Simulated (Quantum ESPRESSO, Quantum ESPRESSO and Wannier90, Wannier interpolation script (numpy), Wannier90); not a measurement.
## TiC: intrinsic spin Hall effect

Wanted: a Wannier model of TiC with spin–orbit coupling and its spin Hall conductivity.

Main program and level: Quantum ESPRESSO and Wannier90; PBE, plane waves, spinors with spin–orbit coupling; Wannier interpolation.

This is a report of a sequence of runs, with most program output left out.

The database entry behind the starting cell differs from later determinations by our own check (0.1 to 0.3 % short, probably kX units), so it need not match the best structure at ambient conditions.

### 1. Set-up

It takes space group Fm-3m (No. 225, cubic). Conventional cell: a = 4.319 Å, b = 4.319 Å, c = 4.319 Å, α = 90.00°, β = 90.00°, γ = 90.00°. Ti has 6 C at 2.16 Å nearest. C has 6 Ti at 2.16 Å nearest. Farther neighbours are not listed.

The cell is taken from the Crystallography Open Database. 

### 2. Self-consistent run

A spin Hall current needs spin–orbit coupling here, so the states are spinors from the start. The run fixes the density and the energy scale for the windows of the Wannier step.

Input file scf.in:

```
&control
  calculation = 'scf', prefix = 'w', outdir = './tmp', pseudo_dir = './pseudo'
/
&system
  ibrav = 0, nat = 2, ntyp = 2
  ecutwfc = 71
  occupations = 'smearing', smearing = 'fd', degauss = 0.003675
  nbnd = 37
  noncolin = .true., lspinorb = .true.
/
&electrons
  conv_thr = 1e-09, mixing_beta = 0.4, mixing_mode = 'plain', electron_maxstep = 100
/
CELL_PARAMETERS angstrom
 0.00000000 2.15930000 2.15930000
 2.15930000 0.00000000 2.15930000
 2.15930000 2.15930000 0.00000000
ATOMIC_SPECIES
 Ti 1.0 Ti.upf
 C 1.0 C.upf
ATOMIC_POSITIONS crystal
 Ti 0.00000000 0.00000000 0.00000000
 C 0.50000000 0.50000000 0.50000000
K_POINTS automatic
 8 8 8 0 0 0
```

Started as:

```console
> OMP_NUM_THREADS=1 mpirun -n 4 pw.x -nk 4 -in scf.in > scf.out
```

The job ended after 12 s (4 MPI ranks of Arm Neoverse V1, shared host; 49 s of CPU time).

This step gave:

| Property | Result |
| --- | --- |
| Fermi energy | 14.84 eV |

The run, held to time reversal, converged; its Fermi energy lies at 14.84 eV on this program's zero.

### 3. Reference path

A path that lies mostly off the mesh serves as the test of the interpolation.

Input file bands.in:

```
&control
  calculation = 'bands', prefix = 'w', outdir = './tmp', pseudo_dir = './pseudo', verbosity = 'low'
/
&system
  ibrav = 0, nat = 2, ntyp = 2
  ecutwfc = 71
  occupations = 'smearing', smearing = 'fd', degauss = 0.003675
  nbnd = 37
  noncolin = .true., lspinorb = .true.
/
&electrons
  conv_thr = 1e-09, mixing_beta = 0.4, mixing_mode = 'plain', electron_maxstep = 100, diago_full_acc = .true.
/
CELL_PARAMETERS angstrom
 0.00000000 2.15930000 2.15930000
 2.15930000 0.00000000 2.15930000
 2.15930000 2.15930000 0.00000000
ATOMIC_SPECIES
 Ti 1.0 Ti.upf
 C 1.0 C.upf
ATOMIC_POSITIONS crystal
 Ti 0.00000000 0.00000000 0.00000000
 C 0.50000000 0.50000000 0.50000000
K_POINTS crystal_b
6
 0.00000000 0.00000000 0.00000000 10
 0.50000000 0.00000000 0.50000000 10
 0.62500000 0.25000000 0.62500000 10
 0.37500000 0.37500000 0.75000000 10
 0.00000000 0.00000000 0.00000000 10
 0.50000000 0.50000000 0.50000000 10
```

Started as:

```console
> OMP_NUM_THREADS=1 mpirun -n 4 pw.x -nk 4 -in bands.in > bands.out
```

Wall time 12 s (4 MPI ranks); 46 s of CPU time.

### 4. Non-self-consistent run

This interface needs every point of a uniform mesh, without symmetry, and many empty states for the outer window.

Input file nscf.in:

```
&control
  calculation = 'nscf', prefix = 'w', outdir = './tmp', pseudo_dir = './pseudo', verbosity = 'low'
/
&system
  ibrav = 0, nat = 2, ntyp = 2
  ecutwfc = 71
  occupations = 'smearing', smearing = 'fd', degauss = 0.003675
  nbnd = 62
  noncolin = .true., lspinorb = .true.
  nosym = .true., noinv = .true.
/
&electrons
  conv_thr = 1e-09, mixing_beta = 0.4, mixing_mode = 'plain', electron_maxstep = 100, diago_full_acc = .true.
/
CELL_PARAMETERS angstrom
 0.00000000 2.15930000 2.15930000
 2.15930000 0.00000000 2.15930000
 2.15930000 2.15930000 0.00000000
ATOMIC_SPECIES
 Ti 1.0 Ti.upf
 C 1.0 C.upf
ATOMIC_POSITIONS crystal
 Ti 0.00000000 0.00000000 0.00000000
 C 0.50000000 0.50000000 0.50000000
K_POINTS crystal
216
 0.0000000000 0.0000000000 0.0000000000 0.00462963
 0.0000000000 0.0000000000 0.1666666667 0.00462963
 0.0000000000 0.0000000000 0.3333333333 0.00462963
 ... (the rest of the uniform mesh)
```

Started as:

```console
> OMP_NUM_THREADS=1 mpirun -n 4 pw.x -nk 4 -in nscf.in > nscf.out
```

The job ended after 99 s (4 MPI ranks).

### 5. Overlaps, projections and spin matrices

Overlaps between neighbouring points give spreads and the position operator; the spin matrices serve the spin current.

Input file pw2wan.in:

```
&inputpp
  outdir = './tmp', prefix = 'w', seedname = 'w'
  write_mmn = .true., write_amn = .true., write_spn = .true., spn_formatted = .true.
/
```

Started as:

```console
> OMP_NUM_THREADS=1 mpirun -n 4 pw2wannier90.x -in pw2wan.in > pw2wannier90.out
```

Elapsed: 36 s, on 4 MPI ranks; 2.4 min of CPU time.

### 6. Wannier90

Wannier90 first disentangles the subspace, then fixes the gauge.

Input file w.win:

```
num_wann = 26
num_bands = 54
exclude_bands = 1-8
dis_win_max = 58.35
dis_froz_max = 17.84
dis_num_iter = 200
dis_conv_tol = 1e-7
dis_mix_ratio = 0.8
num_iter = 200
conv_tol = 1e-6
conv_window = 4
num_print_cycles = 50
guiding_centres = true
spinors = true
spn_formatted = true
write_u_matrices = true
begin projections
f=0.000000,0.000000,0.000000:s;p;d
f=0.500000,0.500000,0.500000:s;p
end projections
begin unit_cell_cart
ang
 0.00000000 2.15930000 2.15930000
 2.15930000 0.00000000 2.15930000
 2.15930000 2.15930000 0.00000000
end unit_cell_cart
begin atoms_frac
Ti 0.00000000 0.00000000 0.00000000
C 0.50000000 0.50000000 0.50000000
end atoms_frac
mp_grid = 6 6 6
begin kpoints
 0.0000000000 0.0000000000 0.0000000000
 0.0000000000 0.0000000000 0.1666666667
 0.0000000000 0.0000000000 0.3333333333
 ... (the rest of the uniform mesh)
end kpoints
```

Started as:

```console
> OMP_NUM_THREADS=1 mpirun -n 4 wannier90.x w > wannier90.out
```

Numbers from this step:

```
gauge-invariant spread : 16.21 Å²
diagonal spread        : 1.16e-6 Å²
off-diagonal spread    : 10.45 Å²
total spread           : 26.67 Å²
```

### 7. Check of the interpolation

Before any sum the model is held against the path.

Input file w.win:

```
(the same file with)
geninterp = true
```

Started as:

```console
> OMP_NUM_THREADS=1 postw90.x w > geninterp.out
```

Wannier model against the run's bands. The electronic bands at the labelled points (eV, zero at the Fermi level; # counts the bands kept):

```
  point     #1     #2     #3     #4     #5     #6     #7     #8
      Γ   0.74   0.74   0.74   0.74   0.77   0.77   1.71   1.71
halfway  -3.37  -3.37  -0.56  -0.56  -0.37  -0.37  -0.34  -0.34
      X  -3.40  -3.40  -1.60  -1.60  -0.01  -0.01   0.03   0.03
halfway  -3.38  -3.38  -2.24  -2.24  -0.68  -0.68   0.51   0.51
      U  -3.45  -3.45  -3.31  -3.31  -1.69  -1.69   1.52   1.52
halfway  -3.87  -3.87  -3.08  -3.08  -2.38  -2.38   2.74   2.74
      K  -3.45  -3.45  -3.31  -3.31  -1.69  -1.69   1.52   1.52
halfway  -3.35  -3.35  -2.20  -2.20  -1.99  -1.99   1.66   1.66
      Γ   0.74   0.74   0.74   0.74   0.77   0.77   1.71   1.71
halfway  -2.70  -2.70  -1.66  -1.66  -1.66  -1.66   1.83   1.83
      L  -5.84  -5.84  -2.89  -2.89  -2.88  -2.88   3.04   3.04
```

The same for DFT:

```
point     #1     #2     #3     #4     #5     #6    #7    #8
    Γ   0.74   0.74   0.74   0.74   0.77   0.77  1.71  1.71
    X  -3.40  -3.40  -1.60  -1.60  -0.01  -0.01  0.03  0.03
    U  -3.46  -3.46  -3.32  -3.32  -1.69  -1.69  1.53  1.53
    K  -3.46  -3.46  -3.32  -3.32  -1.69  -1.69  1.53  1.53
    Γ   0.74   0.74   0.74   0.74   0.77   0.77  1.71  1.71
    L  -5.84  -5.84  -2.89  -2.89  -2.88  -2.88  3.02  3.02
```

This step gave:

- miss along the path near the Fermi energy, r.m.s.: 0.0097 eV
- miss along the path near the Fermi energy, largest: 0.0455 eV

### 8. Sums over the zone

Now the model is summed over the zone. Several meshes show the convergence; the finer ones use the symmetry of the state to skip equivalent points.

A script takes Wannier90's subspace and gauge as they are, with no iterations of its own, and reads the exact spin matrices. Pairs of states closer than 0.02 eV are damped in the spin and orbital sums (the key broadening serves the optics alone). Meshes are rounded to multiples of the Wannier mesh, and the results are averaged over the point group, which imposes its zeros and equalities. 

Input file berry.in:

```
seed = w
model = wannier90
reduce_mesh = true
fermi_energy = 14.84482
temperature = 300
threads = 4
electrons = 8
meshes = 42 42 42  84 84 84  126 126 126
outer_window = 2.24 58.35
frozen_window = 2.24 17.84
broadening = 0.1
```

Started as:

```console
> python berry.py berry.in
```

Wall time 69 s (4 threads); peak memory 0.46 GiB; 4.4 min of CPU time.

Counting electrons on the dense mesh moves the Fermi energy by +51 meV from the typed one; the mesh and smearing of the self-consistent run and the miss of the model all enter. All sums of the script use the moved value.

The model follows the run's bands within 1.5 eV of the Fermi energy to 9.7 meV r.m.s. and 46 meV at worst, inside the 50 and 400 meV that were set as limits.

On the meshes from coarse to fine the spin Hall component z:xy at 300 K reads -155, -154 and -154 (hbar/e) S/cm. The last step changes it by under 1 %, so at the Fermi energy the sum has settled for this model.

T = 300 K, mesh [126, 126, 126]. The spin Hall conductivity, z:xy = x:yz = y:zx by shift of the Fermi energy, zero at the neutral filling:

```
shift of the Fermi energy (eV)  spin Hall conductivity, z:xy = x:yz = y:zx ((hbar/e) S/cm)
                         -1.50                                                        -4.6
                         -1.40                                                        -4.6
                         -1.35                                                        -4.8
                         -1.25                                                        -5.6
                         -1.20                                                        -6.1
                         -1.10                                                        -7.4
                         -1.00                                                        -9.9
                         -0.95                                                       -11.3
                         -0.85                                                       -15.4
                         -0.75                                                       -21.5
                         -0.70                                                       -25.6
                         -0.60                                                       -39.1
                         -0.55                                                       -52.6
                         -0.45                                                        -154
                         -0.35                                                        -331
                         -0.30                                                        -300
                         -0.20                                                        -256
                         -0.10                                                        -252
                         -0.05                                                        -222
                          0.00                                                        -154
                          0.05                                                        -103
                          0.10                                                       -80.5
                          0.20                                                       -66.2
                          0.30                                                       -63.2
                          0.35                                                       -64.4
                          0.45                                                       -68.5
                          0.55                                                         -42
                          0.60                                                       -32.1
                          0.70                                                       -44.4
                          0.75                                                         -47
                          0.85                                                       -31.1
                          0.95                                                         -44
                          1.00                                                       -82.4
                          1.10                                                       -89.1
                          1.20                                                       -61.6
                          1.25                                                       -60.2
                          1.35                                                       -55.1
                          1.40                                                       -47.3
                          1.50                                                       -45.4
```

Lorentzian half width 0.1 eV; sound only where both levels lie in the frozen window. The interband conductivity, Re xx = Re yy = Re zz by photon energy:

photon energy (eV), interband conductivity, Re xx = Re yy = Re zz (S/cm) and a bar from the least value:
```
   0.0000       1149 
   0.2500       1887 ###
   0.5000       2698 ######
   0.7500       3482 #########
   1.0000       3691 ##########
   1.2500       3786 ##########
   1.5000       4112 ############
   1.7500       4679 ##############
   2.0000       4990 ###############
   2.2500       5286 ################
   2.5000       5723 ##################
   2.7500       6659 ######################
   3.0000       6724 ######################
   3.2500       6479 #####################
   3.5000       6384 #####################
   3.7500       6448 #####################
   4.0000       6673 ######################
   4.2500       6904 #######################
   4.5000       7167 ########################
   4.7500       7562 ##########################
   5.0000       8245 ############################
   5.2500       8689 ##############################
   5.5000       7839 ###########################
   5.7500       6610 ######################
   6.0000       6324 #####################
```

### 9. Spin Hall conductivity by postw90

postw90 gives one component by its own formula, as a check of size and sign.

Input file w.win:

```
(the same file with)
berry = true
berry_task = shc
shc_method = qiao
berry_kmesh = 18 18 18
shc_alpha = 1
shc_beta = 2
shc_gamma = 3
kubo_adpt_smr = false
kubo_smr_fixed_en_width = 0.02
fermi_energy_min = 13.8448
fermi_energy_max = 15.8448
fermi_energy_step = 0.1
```

Started as:

```console
> OMP_NUM_THREADS=1 mpirun -n 4 postw90.x w > shc.out
```

T = 0 K, mesh [18, 18, 18]. Spin Hall conductivity, z:xy against shift of the Fermi energy, zero at the Fermi energy typed for the model:

```
shift of the Fermi energy (eV)  spin Hall conductivity, z:xy ((hbar/e) S/cm)
                        -1.000                                         -15.7
                        -0.900                                         -16.6
                        -0.800                                         -20.5
                        -0.700                                         -25.9
                        -0.600                                         -34.1
                        -0.500                                         -39.5
                        -0.400                                           -88
                        -0.300                                           120
                        -0.200                                          -141
                        -0.100                                          -156
                         0.000                                          -111
                         0.100                                          -100
                         0.200                                         -40.8
                         0.300                                         -33.8
                         0.400                                         -56.2
                         0.500                                          -559
                         0.600                                          1264
                         0.700                                         -31.3
                         0.800                                         -31.5
                         0.900                                         -28.6
                         1.000                                         -27.5
```

The scan is centred on the Fermi energy typed for the model. At zero temperature and on this coarse mesh it is a rough check: at zero shift it gives -111, and the dense sum at 300 K gave -154 for this component, at a Fermi energy moved by +51 meV.

### 10. By hand

The volume an atom is 10.07 Å³, and its cube root, d = 2.16 Å, serves as a length scale. One conductance quantum over that length gives (e²/h)/d = 3.874×10⁻⁵ S / 2.16×10⁻⁸ cm = 1794 S/cm. The computed -154 (ħ/e) × S/cm is -0.09 of that. For a sample with a resistivity of 50 μΩ cm (σ = 2×10⁴ S/cm, a value assumed for the example) the spin Hall angle, θ = (2e/ħ) σ_s/σ, would be 2 × -154/20000 = -1.5 %; authors who leave out the factor 2 quote half of that.

### 11. Results

- spin Hall conductivity z:xy (spin:current,field) at 300 K: -154 (hbar/e) S/cm
- Wannier functions: 26, miss along the path 9.7 meV r.m.s. near the Fermi energy

In words: The spin Hall conductivity z:xy is -154 (hbar/e) S/cm. Within ±1.0 eV this spin Hall component is largest in size, about -331, with the Fermi energy shifted by -0.35 eV; away from zero shift the mesh wasn't checked. Only the intrinsic part is computed; wherever there are carriers, scattering adds side-jump and skew parts of either sign.

[Logs and program files are shortened in this print: banners, set-up blocks, solver, clock and traceback lines can be left out without a mark of their own.]

[Logs are printed without paths, hosts, clocks, repeated set-up lines and the standing remarks that a program may print on its own settings, such as how far it seeks lower states.]

[Hosts, paths, dates, database ids (printed as entryN), source tags and the programs' standing remarks are cut or masked in the printed files.]

[Where a cell is said to come from a database of computed structures, the database is the Materials Project.]

[Lattice constants of own cells that a recipe calls measured were typed without a cited source.]

[This study's Quantum ESPRESSO runs used version 7.5.]
